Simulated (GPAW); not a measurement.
Two runs on WO3 (P6/mmm).

Symmetry: P6/mmm, No. 191, hexagonal system. The conventional cell has a = 7.298 Å, b = 7.298 Å, c = 3.899 Å, α = 90.00°, β = 90.00°, γ = 120.00°. W has 6 O at 1.89 to 1.95 Å nearest. Nearest to O lie 2 W at 1.95 Å. Nearest to O lie 2 W at 1.89 Å. Farther neighbours and most contacts between anions are not listed.

```xyz
12
Lattice="7.2980 0.0000 0.0000 -3.6490 6.3203 0.0000 0.0000 0.0000 3.8990" Properties=species:S:1:pos:R:3 pbc="T T T"
W     3.6490    0.0000    0.0000
W     1.8245    3.1601    0.0000
W    -1.8245    3.1601    0.0000
O     3.6490    0.0000    1.9495
O     1.8245    3.1601    1.9495
O    -1.8245    3.1601    1.9495
O     0.0000    2.6798    0.0000
O     4.9772    1.3399    0.0000
O     1.3282    4.9804    0.0000
O     3.6490    3.6405    0.0000
O    -1.3282    4.9804    0.0000
O     2.3208    1.3399    0.0000
```

The cell and positions come from the Crystallography Open Database and are kept as given unless a step says otherwise. Spin-orbit coupling is left out unless a run names it.

The first (GPAW, one-shot HSE06 on LDA, PAW, 3×3×4 mesh, static) moved the gap on the mesh from 0.48 eV to 2.48 eV.

Question: What gap does the second give (GPAW, G0W0 on LDA, PAW, 3×3×4 mesh, 536 bands, screening to 120 eV, Godby-Needs plasmon pole)?

1.50 eV, that is −0.98 eV from the first. The hybrid holds a fixed share of exchange, while G0W0 computes the screening of this system.

These stock PAW sets were not made for GW; the filled d or f shell of W lies in the frozen core, which bears on start and correction.

In the G0W0 run levels were corrected at 2 k points alone, so a gap called «on the mesh» is the least over those, and an edge elsewhere would be missed.

Measured cost of this study's runs, whether or not they are used above (GPAW, WO3, 12 atoms, cutoff 600 eV), all on 8 MPI ranks of Arm Neoverse V2, shared host:

| run | level | k-mesh | bands | screening cutoff | frequencies | wall time |
| --- | --- | --- | --- | --- | --- | --- |
| SCF | LDA | 3×3×6 | – | – | – | 21 s |
| states at fixed density | LDA | 3×3×4 | 1165 | – | – | 6.8 min |
| G0W0 | LDA | 3×3×4 | 536 | 120 eV | plasmon pole | 9.7 min |
| hybrid levels | HSE06 on LDA | 3×3×4 | – | – | – | 6.3 s |

Each time is that of one step. Some steps read the files of earlier runs, which need not all be listed here.

[Paths, hosts, dates, memory and timing lines, banners, echoed tables and standing remarks are left out of the program output.]

[Logs are printed without paths, hosts, clocks, repeated set-up lines and the standing remarks that a program may print on its own settings, such as how far it seeks lower states.]

[Runs of the session that timed out or met a known fault of the program may be left out.]

[Hosts, paths, dates, database ids (printed as entryN), source tags and the programs' standing remarks are cut or masked in the printed files.]
